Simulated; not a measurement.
# BeH2 (Ibam): Zr_Be, q = +2, part 2 of 3

One charge state (+2) of a substitutional impurity in BeH2 (Ibam), run in a cell of 72 host atoms with 1 Be taken out and 1 Zr put in.

Plane-wave PAW DFT, PBEsol; relaxation and single points of a defect supercell at fixed charge in a uniform background.

So far: Set-up; Relaxation, PBEsol.

**2. Relaxation, PBEsol (continued)**

Level of this step: plane-wave PAW DFT, PBEsol; relaxation of all atoms of a defect supercell at fixed charge in a uniform background.

Step by step (22 of 26):

| step | energy less that of the first step (eV) | largest force component (eV/Å) |
| --- | --- | --- |
| 1 | 0.0000 | 6.1605 |
| 2 | -6.5174 | 2.4146 |
| 3 | -9.4819 | 0.6065 |
| 5 | -10.3586 | 0.2318 |
| 6 | -10.5036 | 0.5923 |
| 7 | -10.5792 | 0.2020 |
| 8 | -10.6542 | 0.3645 |
| 9 | -10.7598 | 0.4015 |
| 11 | -10.9138 | 0.4748 |
| 12 | -10.9678 | 0.1122 |
| 13 | -10.9850 | 0.1308 |
| 14 | -10.9854 | 0.4131 |
| 15 | -11.0039 | 0.0512 |
| 16 | -11.0040 | 0.0492 |
| 18 | -11.0144 | 0.0435 |
| 19 | -11.0107 | 0.1679 |
| 20 | -11.0184 | 0.0242 |
| 21 | -11.0206 | 0.0480 |
| 22 | -11.0214 | 0.0659 |
| 24 | -11.0179 | 0.1147 |
| 25 | -11.0240 | 0.0129 |
| 26 | -11.0244 | 0.0137 |

Relaxation steps 19, 24 were tried and not accepted.

The atoms that moved most (Å, from the sites as typed, ahead of the random displacement, the mean shift of all atoms taken out):

| atom | dx | dy | dz | length |
| --- | --- | --- | --- | --- |
| H33 | -0.485 | -0.892 | 0.134 | 1.024 |
| H41 | -0.129 | -0.234 | 0.697 | 0.747 |
| Zr5 | -0.638 | -0.056 | 0.356 | 0.733 |
| H53 | -0.330 | -0.069 | -0.580 | 0.671 |
| H58 | 0.128 | 0.318 | -0.544 | 0.643 |
| H49 | 0.073 | 0.091 | 0.603 | 0.614 |
| H65 | -0.132 | -0.096 | -0.584 | 0.606 |
| H55 | -0.044 | -0.175 | 0.449 | 0.484 |

The largest force component ends at 0.0137 eV/Å, within the tolerance of 0.02 eV/Å. The energy fell by 11.02 eV, counted from the randomly displaced start.

Neighbours of Zr5 at the end:

| atom | distance (Å) |
| --- | --- |
| H65 | 1.879 |
| H33 | 1.879 |
| H37 | 1.904 |
| H28 | 1.921 |
| H46 | 2.095 |
| H49 | 2.190 |
| H58 | 2.192 |
| H53 | 2.246 |
| H39 | 2.305 |

**3. Levels and charges at this geometry**

This run also reports how far each state near the gap is spread.

Input file qp2.point/input.yaml:

```yaml
crystal:
  checkpoint: "../qp2.relax.run"
  host: checkpoint
total_charge: 2
basis:
  ecutwfc: 420
  xc_grid: 2
hamiltonian:
  xc: pbesol
kpoints:
  mp_grid: { grid: [1, 1, 1] }
scf:
  occupations: { method: fixed }
  max_iter: 80
output:
  forces: true
  eigenvalues: true
  charged_corrections:
    epsilon: [3.63, 3.74, 3.59]
    static_epsilon: [4.37, 5.16, 5.26]
    defect_position: [0.125, 0.625, 0.875]
  eigenstates: { localisation: true }
  populations: true
  band_densities: [{ bands: [v1, v1] }, { bands: [c1, c1] }]
  write_density: true
  write_potential: true
  volumetric_format: npy
checkpoint:
  read: "../qp2.relax.run"
  write: "../qp2.point.run"
  compress: false
  write_wavefunctions: false
  write_every: 100000
```

The run is started by

```
$ dft run input.yaml --threads 2 --pin off --max-ram 3768MiB --backend cpu --events-out ev --progress --plain --runs-dir out
```

Numbers of over 12 decimals in the logs are rounded to 6 here.

Output:

```text
[...]
crystal.checkpoint: the structure is that of <dir>, a `relax` run, at its step 26: its result, under pbesol at a charge of 2 e; 72 atoms read, 0 with a starting moment; crystal.structure_sha256 for this input is
[...]
Crystal: 72 atoms, lattice volume = 527.207 Å³
Basis set: ecut = 420 eV, 10305 PW (Γ), exchange–correlation on 160×120×144 points (8 copies of the dense FFT grid, shifted against one another)
Bands: 124, of which v1, the nominal top of the filled ones, is band 52 counted from 1 (51 counted from 0)
Symmetry: 1 space group operations
[...]
k-points: 1
[...]
Stability of the state it starts from, as read at its close in the unpolarized treatment: not read negative (Ritz values of 1 − χ₀K, real part plus size of imaginary part, from 1.1 to 1.2, by its mixing steps under no symmetry)
[...]
SCF iter   1: F=—  HF=-6963.265266 eV  |F-HF|=—  |Δ(HF+E_count)|=         —  Δρ=1.68e-6  dr2=2.05e-8  ethr=6.23e-11  ⟨swp⟩=3.0  Hψ=260  notcnv=0
[...]
SCF iter   2: F=-6963.265266 eV  HF=-6963.265266 eV  |F-HF|=4.57e-9  |Δ(HF+E_count)|=   5.59e-9  Δρ=9.52e-7  dr2=4.90e-9  ethr=1.97e-11  ⟨swp⟩=6.0  Hψ=383  notcnv=0
SCF 1 converged in 2 iterations: F = -6963.265266 eV  dr2 = 4.90e-9
[...]
SCF converged after 2 iterations
Free energy (F): -6963.265266 eV
[...]
Internal energy: -6963.265266 eV  (E = F + TS)
E sigma→0 (E₀):  -6963.265266 eV
Fermi energy:    -0.072377 eV
[...]
--- Forces (eV/Å), atoms counted from 1 ---
  atom   1  Be    -0.00093121     0.00311529    -0.00054194
  atom   2  Be     0.00053172     0.00280761     0.00479311
  [... 2 atoms left out ...]
  atom   5  Zr    -0.00940523    -0.00160658     0.01366157
  [... 4 atoms left out ...]
  atom  10  Be    -0.00013495     0.00434373     0.00165227
  [... 9 atoms left out ...]
  atom  20  Be     0.00063972    -0.00096225    -0.00436807
  [... 7 atoms left out ...]
  atom  28  H      0.00037536    -0.00483720    -0.00204193
  [... 4 atoms left out ...]
  atom  33  H      0.01004264    -0.00174317    -0.00249992
  [... 3 atoms left out ...]
  atom  37  H     -0.00200931    -0.00170976    -0.00003584
  [... 8 atoms left out ...]
  atom  46  H     -0.00081498     0.00449028     0.00091224
  [... 2 atoms left out ...]
  atom  49  H      0.00847943    -0.00097501     0.00520472
  [... 3 atoms left out ...]
  atom  53  H     -0.00891231     0.00389749    -0.00124270
  [... 11 atoms left out ...]
  atom  65  H     -0.00593277     0.00140590    -0.00544484
  [... 7 atoms left out ...]
  max |Σ_I F_I| component: 3.10e-5 eV/Å
[...]
F Makov-Payne    = n/a  (the rows are of the electrons' constant alone; dft place-levels tells what screens the charge)
[...]
--- Band table (eV) ---
[...]
--- Löwdin populations: 72 sites ---
  site symbol       q [e]
     0     Be      0.5754
     1     Be      0.5711
  [... 2 atoms left out ...]
     4     Zr     11.3728
  [... 4 atoms left out ...]
     9     Be      0.5624
  [... 9 atoms left out ...]
    19     Be      0.5518
  [... 7 atoms left out ...]
    27      H      1.2910
  [... 4 atoms left out ...]
    32      H      1.3083
  [... 3 atoms left out ...]
    36      H      1.2802
  [... 8 atoms left out ...]
    45      H      1.4745
  [... 2 atoms left out ...]
    48      H      1.4679
  [... 3 atoms left out ...]
    52      H      1.4223
  [... 11 atoms left out ...]
    64      H      1.3824
  [... 7 atoms left out ...]
  spilling = 0.054537 (of n_electrons = 104.000000)
--- Band densities, each state counted as filled ---
  window                                       electrons  max residual (eV)  cut levels
  bands: [v1, v1]                               2.000000            9.8e-10           0
  bands: [c1, c1]                               2.000000             6.6e-5           0
```

Elapsed: 2.9 s, on 2 threads of Arm Neoverse V2, shared host; peak memory 0.61 GiB.

States next to the filling edge at the first k-point, on the run's own zero (eigenstates.tsv). The participation number counts the atoms that a state is spread over, of 72; bands count from 0.

| spin | band | energy (eV) | occupation | participation | largest share on | share |
| --- | --- | --- | --- | --- | --- | --- |
| both | 46 | -0.850 | 2.00 | 27.6 | H38 | 0.09 |
| both | 47 | -0.801 | 2.00 | 29.0 | H69 | 0.10 |
| both | 48 | -0.655 | 2.00 | 29.1 | H25 | 0.09 |
| both | 49 | -0.563 | 2.00 | 42.2 | H70 | 0.05 |
| both | 50 | -0.501 | 2.00 | 32.7 | H44 | 0.08 |
| both | 51 | -0.072 | 2.00 | 21.4 | H34 | 0.12 |
| both | 52 | 2.997 | 0.00 | 5.3 | Zr5 | 0.41 |
| both | 53 | 3.404 | 0.00 | 8.3 | Zr5 | 0.32 |
| both | 54 | 3.664 | 0.00 | 7.5 | Zr5 | 0.34 |
| both | 55 | 3.716 | 0.00 | 13.2 | Zr5 | 0.23 |
| both | 56 | 4.262 | 0.00 | 16.1 | Zr5 | 0.21 |

Under PBEsol at the zone centre alone, the highest filled state is spread over 21 of 72 atoms, and the lowest empty one, 3.07 eV above it, is spread over 5 of 72 atoms.

Valence electrons by atom (Löwdin), nearest atoms first, with the excess over far atoms of the same element, which can also hold differences between inequivalent host sites (the log counts sites from 0):

| atom | distance from the centre (Å) | electrons | excess |
| --- | --- | --- | --- |
| Zr5 | 0.73 | 11.373 | - |
| H28 | 1.24 | 1.291 | -0.281 |
| H37 | 1.52 | 1.280 | -0.291 |
| H65 | 1.84 | 1.382 | -0.189 |
| H49 | 2.15 | 1.468 | -0.104 |
| H53 | 2.19 | 1.422 | -0.149 |
| Be20 | 2.30 | 0.552 | -0.017 |
| H33 | 2.37 | 1.308 | -0.263 |

Smooth density of the highest filled band in the ac plane at fractional y = 0.625, through the centre, with atoms of Be and Zr and H within 0.45 Å of it.

Ten steps, logarithmic in the rise over the least value, from '0' (0.00 Å⁻³) to '9' (0.20 Å⁻³), each cell a mean:
```
332210000000000135664310000001123
234432000000000001233210000012101
123454200000000000000000000012210
001343310001000000000000000001111
000112442001100000111100000000011
000111565200110000011110000000000
000122245300000000000100000000000
000023432100000000000000000000111
210013455321110000000000000000123
431112466543221000000000122211123
443111356643322100000000134432112
233210124543222100000000124554211
112210000111000000000000013565421
001110000011100000000000001355531
000000000133332100000000000124431
000110000134554310000000000001221
001111100013554421000000000000000
000111100001233321000011000000000
000011100012454210000012210000000
000000000002467752000013442100000
000000000001367886310002344310000
000000000001246898641001234432100
000000000000124799863100012333221
211000000000012468874210000123333
```
Columns run along a (11.6 Å), rows up along c (9.6 Å). Atoms in or near the plane, at fractional coordinates: Be at (0.13, 0.37), Zr at (0.23, 0.77), Be at (0.41, 0.24), Be at (0.86, 0.98), H at (0.78, 0.14), H at (0.27, 0.54), H at (0.00, 0.58), H at (0.49, 0.06).

Smooth density of the lowest empty band in the ac plane at fractional y = 0.625, through the centre, with atoms of Be and Zr and H within 0.45 Å of it.

Ten steps, logarithmic in the rise over the least value, from '0' (0.00 Å⁻³) to '9' (0.44 Å⁻³), each cell a mean:
```
345542000001110000000000000000001
136775200001111000000000000000000
003688620001221100000000000000001
223468751001222210000000000000001
234688764100122211000000000000001
124589976420012211100000000000000
012468866642001111100000000000000
001235544663100001000000000000000
000112320454200000000000000000000
000001110133200000000000000000000
000000000011100000000000000000000
000000000000000000000000000000000
000000000000000000000000000000000
000000000000000000000000000000000
000000000000000000000000000000000
000000000000000000000000000000000
000000000000000000000000000000000
000000000000000000000000000000000
000000000000000000000001000000000
000000000000000000000000100000000
000000000000000000000000000000000
110000000000000000000000000000011
222100000000000000000000000000112
344310000000000000000000000000012
```
Columns run along a (11.6 Å), rows up along c (9.6 Å). Atoms in or near the plane, at fractional coordinates: Be at (0.13, 0.37), Zr at (0.23, 0.77), Be at (0.41, 0.24), Be at (0.86, 0.98), H at (0.78, 0.14), H at (0.27, 0.54), H at (0.00, 0.58), H at (0.49, 0.06).

Electrostatic potential energy in the ac plane at fractional y = 0.625, through the centre, with atoms of Be and Zr and H within 0.45 Å of it. With pseudopotentials it is smooth inside the atoms' cores, unlike the true potential.

Ten even steps from '0' (-38 eV) to '9' (7 eV), each cell a mean:
```
888888999999999999999999998500168
887667888888999999999999999851147
886412578888899999999999999987557
887300036887789999999999999999888
888610002688788999999999999999998
999850000478888999999999999999899
999985100268899999999999999999889
999998642367899999999999999999888
899999877677899999999999999999987
369999856788889999999999999999996
438999951588888999999999999999998
877899996578999999999999999888999
876689999888899999999999999877899
873137999988999999999999999986678
985002699988899999999999999987668
897400378876689999999999999998777
899852368873136899999999999999888
999987678985002689999999999999999
999999989998400379999999999999999
999999999999853378999998679999999
999999999999987778999999868999999
999999999999999868999999987789999
999999999999999953799999986447899
999999999999999996699999997201689
```
Columns run along a (11.6 Å; values clipped at the 3rd and 97th percentile), rows up along c (9.6 Å). Atoms in or near the plane, at fractional coordinates: Be at (0.13, 0.37), Zr at (0.23, 0.77), Be at (0.41, 0.24), Be at (0.86, 0.98), H at (0.78, 0.14), H at (0.27, 0.54), H at (0.00, 0.58), H at (0.49, 0.06).

**4. A faulty input**

The same state is set up once more, with less care.

Input file qp2.try0/input.yaml:

```yaml
crystal:
  lattice:
    - [0.0, 8.75735956, 7.53777216]
    - [3.99332615, 0.0, 7.53777216]
    - [3.99332615, 8.75735956, 0.0]
  atoms:
    - { symbol: Be, position: [0.12529206, 0.63420119, 0.37104381] }
    - { symbol: Be, position: [0.37505866, 0.86796434, 0.6347509] }
[... 2 atom lines left out ...]
    - { symbol: Zr, position: [0.22506103, 0.57200151, 0.76877991] }
[... 4 atom lines left out ...]
    - { symbol: Be, position: [0.24627348, 0.76837227, 0.92491534] }
[... 9 atom lines left out ...]
    - { symbol: Be, position: [0.86481964, 0.64700938, 0.9829585] }
[... 7 atom lines left out ...]
    - { symbol: H, position: [0.93755157, 0.72236856, 1.01216535] }
[... 4 atom lines left out ...]
    - { symbol: H, position: [0.26696466, 0.59662773, 0.54185698] }
[... 3 atom lines left out ...]
    - { symbol: H, position: [0.08193529, 0.79171959, 0.97899361] }
[... 6 atom lines left out ...]
    - { symbol: H, position: [0.97314484, 0.51660485, 0.21881981] }
[... 1 atom line left out ...]
    - { symbol: H, position: [0.41081555, 0.55136627, 0.77540841] }
[... 2 atom lines left out ...]
    - { symbol: H, position: [0.06623761, 0.51351608, 0.76418965] }
[... 3 atom lines left out ...]
    - { symbol: H, position: [0.03794789, 0.88484433, 0.77419469] }
[... 4 atom lines left out ...]
    - { symbol: H, position: [0.36842955, 0.71320845, 0.5786663] }
[... 6 atom lines left out ...]
    - { symbol: H, position: [0.21415858, 0.36219439, 0.86469377] }
[... 6 atom lines left out ...]
    - { symbol: H, position: [0.83548786, 0.02253003, 0.72885401] }
  host:
    repeats: [1, 1, 1]
    atoms:
      - { symbol: Be, position: [0.125, 0.625, 0.375] }
      - { symbol: Be, position: [0.375, 0.875, 0.625] }
      # ... 70 more atoms of the perfect host
total_charge: 2
basis:
  ecutwfc: 420
  xc_grid: 2
  ecutrho_ratio: 1
hamiltonian:
  xc: pbesol
kpoints:
  mp_grid: { grid: [1, 1, 1] }
scf:
  occupations: { method: fixed }
  max_iter: 75
output:
  forces: true
  eigenvalues: true
  charged_corrections:
    epsilon: [3.63, 3.74, 3.59]
    static_epsilon: [4.37, 5.16, 5.26]
    defect_position: [0.125, 0.625, 0.875]
```

Output:

```text
[...]
Warning: basis.ecutrho_ratio = 1 (ecutrho = 420 eV) is below the records' recommended 1680 eV
settings of this run that can trade accuracy for cost: basis.ecutrho_ratio < 4. Do not mix this run's numbers with those of runs without the same settings; the input reference describes each key
[...]
Crystal: 72 atoms, lattice volume = 527.207 Å³
Basis set: ecut = 420 eV, 10305 PW (Γ), exchange–correlation on 120×96×100 points (8 copies of the dense FFT grid, shifted against one another)
Bands: 124, of which v1, the nominal top of the filled ones, is band 52 counted from 1 (51 counted from 0)
Symmetry: 1 space group operations
[...]
k-points: 1
[...]
SCF iter   1: F=—  HF=-6963.483363 eV  |F-HF|=—  |Δ(HF+E_count)|=         —  Δρ=1.47e-2  dr2=2.63e0  ethr=1.77e-3  ⟨swp⟩=5.0  Hψ=511  notcnv=0  defer=69
[...]
SCF iter   3: F=—  HF=-6962.982650 eV  |F-HF|=—  |Δ(HF+E_count)|=   4.84e-2  Δρ=2.14e-3  dr2=2.22e-2  ethr=2.53e-4  ⟨swp⟩=3.0  Hψ=87  notcnv=0  defer=6
automatic band count: iteration 3 solves 60 bands in place of 124: the levels show a gap, and the empty bands left out lie too high to hold charge; the band table lists the bands solved (type scf.n_extra_bands for more)
SCF iter   4: F=—  HF=-6962.984846 eV  |F-HF|=—  |Δ(HF+E_count)|=   2.20e-3  Δρ=5.86e-4  dr2=4.60e-3  ethr=2.13e-5  ⟨swp⟩=3.0  Hψ=113  notcnv=0  defer=6
[...]
SCF iter   8: F=-6962.983946 eV  HF=-6962.983946 eV  |F-HF|=5.90e-9  |Δ(HF+E_count)|=   3.17e-8  Δρ=1.18e-6  dr2=1.30e-8  ethr=9.62e-11  ⟨swp⟩=16.0  Hψ=317  notcnv=0
SCF 1 converged in 8 iterations: F = -6962.983946 eV  dr2 = 1.30e-8
[...]
SCF converged after 8 iterations
Free energy (F): -6962.983946 eV
[...]
Internal energy: -6962.983946 eV  (E = F + TS)
E sigma→0 (E₀):  -6962.983946 eV
Fermi energy:    -0.063565 eV
[...]
--- Forces (eV/Å), atoms counted from 1 ---
  atom   1  Be    -0.00030552     0.00341319    -0.00242161
  atom   2  Be     0.00151333     0.00355562    -0.00038969
  [... 2 atoms left out ...]
  atom   5  Zr     0.08569856     0.06915048    -0.09156180
  [... 4 atoms left out ...]
  atom  10  Be     0.00128276    -0.00329007     0.01600876
  [... 9 atoms left out ...]
  atom  20  Be    -0.00743547     0.00863431     0.00773331
  [... 7 atoms left out ...]
  atom  28  H     -0.05633812     0.00143673     0.01223321
  [... 4 atoms left out ...]
  atom  33  H      0.02448099     0.02578534     0.00858445
  [... 3 atoms left out ...]
  atom  37  H     -0.06675227    -0.01834628     0.00595680
  [... 8 atoms left out ...]
  atom  46  H      0.00584745    -0.02757056    -0.01096912
  [... 2 atoms left out ...]
  atom  49  H      0.01602073    -0.01455452     0.01067668
  [... 3 atoms left out ...]
  atom  53  H      0.00774940    -0.00136092     0.00902649
  [... 11 atoms left out ...]
  atom  65  H      0.01580133    -0.00949284     0.00494635
  [... 7 atoms left out ...]
  max |Σ_I F_I| component: 9.75e-5 eV/Å
[...]
--- Band table (eV) ---
[...]
```

The job ended after 2.9 s (2 threads; peak memory 0.47 GiB).

Reading the cycles: dr2 is the Hartree energy of the density residual (eV), the measure of convergence; HF is the Harris–Foulkes estimate of the energy, which meets the free energy F at convergence.

The run finished. A setting was moved off its sound value on purpose, so it serves as a test and not as the result.

The fault put into the input: a density cutoff under four times the waves'.

What was changed: basis.ecutrho_ratio = 1.

Its energy stands 0.281 eV above that of the sound run.

(Continued in part 3 of 3.)

[Logs are printed without paths, hosts, clocks, repeated set-up lines and the standing remarks that a program may print on its own settings, such as how far it seeks lower states.]

[Hosts, paths, dates, database ids (printed as entryN), source tags and the programs' standing remarks are cut or masked in the printed files.]

[A defect's name tells the site on which it was built; relaxed atoms can leave that site.]

[For some hosts the program warned that the k-mesh of the response run may be too coarse for force constants and the static dielectric constant; such warnings are not shown here.]
